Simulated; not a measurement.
# Ag (Fm-3m, 1 atom in the cell): heat capacity C_V against temperature, fitted and tested on a withheld row

System: Ag (Fm-3m, 1 atom in the cell), 1 Ag in the cell. Cell as run: a = 2.866, b = 2.866, c = 2.866 Å, angles 60.0, 60.0, 60.0°, 1 atoms. From the study “Ag (Fm-3m, 1 atom in the cell): from the cell to its phonons”.

Method: DFT PBEsol, scalar-relativistic, plane waves, PAW. Settings shared by all rows: cutoff 420 eV, 24×24×24 k-mesh, 4×4×4 q-mesh, Methfessel-Paxton occupations, smearing width 0.2 eV. These are harmonic frequencies at zero temperature: anharmonic shifts, linewidths and thermal expansion are left out.

Harmonic thermodynamic functions per atom, from the density of states. Interpolated from a 4×4×4 q mesh.

The table, with one value held back:

| temperature (K) | heat capacity C_V (J/mol-atom/K) |
| --- | --- |
| 0 | 0.00 |
| 50 | 11.27 |
| 100 | 19.73 |
| 200 | 23.45 |
| 300 | 24.26 |
| 400 | ? |
| 500 | 24.69 |
| 600 | 24.77 |
| 700 | 24.82 |
| 800 | 24.84 |
| 900 | 24.86 |
| 1000 | 24.88 |

Choose a law, fit it, and give the withheld heat capacity C_V (temperature = 400 K).

**Law.** At high temperature the harmonic heat capacity approaches 3R as C_V = 3R (1 − Θ²/20T² + b/T⁴), a parabola in 1/T², with Θ the second-moment Debye temperature. Only rows above 0.85 × 3R are used. In symbols, C_V = c0 + c1 w + c2 w², w = 10⁴/T², with heat capacity C_V in J/mol-atom/K.

**Fit.** Least squares on 8 rows gives c0 = 24.941, c1 = -6.2597 and c2 = 1.1829.

| temperature (K) | w | computed | fit | computed − fit |
| --- | --- | --- | --- | --- |
| 200 | 0.25 | 23.45 | 23.450 | 0.000 |
| 300 | 0.11111 | 24.26 | 24.260 | 0.000 |
| 500 | 0.04 | 24.69 | 24.693 | -0.003 |
| 600 | 0.027778 | 24.77 | 24.768 | 0.002 |
| 700 | 0.020408 | 24.82 | 24.814 | 0.006 |
| 800 | 0.015625 | 24.84 | 24.843 | -0.003 |
| 900 | 0.012346 | 24.86 | 24.864 | -0.004 |
| 1000 | 0.01 | 24.88 | 24.879 | 0.001 |

The intercept, 24.94, stands against 3R = 24.94 J/(mol K). From the linear term, Θ = √(−20 × 10⁴ c1 / c0) = 224 K.

**Prediction.** At temperature = 400 K, w = 0.0625, so the law predicts 24.554 J/mol-atom/K. The computed value is 24.56 J/mol-atom/K, within one unit of its last digit of the prediction. The row lies between fitted rows, so this is an interpolation. The miss is of the size of the rounding of the printed values.

Measured cost: 5.3 min on 4 threads of Arm Neoverse V2, shared host (DFPT phonons, PBEsol, Ag, 1 atom, k-mesh 24×24×24, cutoff 420 eV, q-mesh 4×4×4).

[Hosts, paths, dates, database ids (printed as entryN), source tags and the programs' standing remarks are cut or masked in the printed files.]
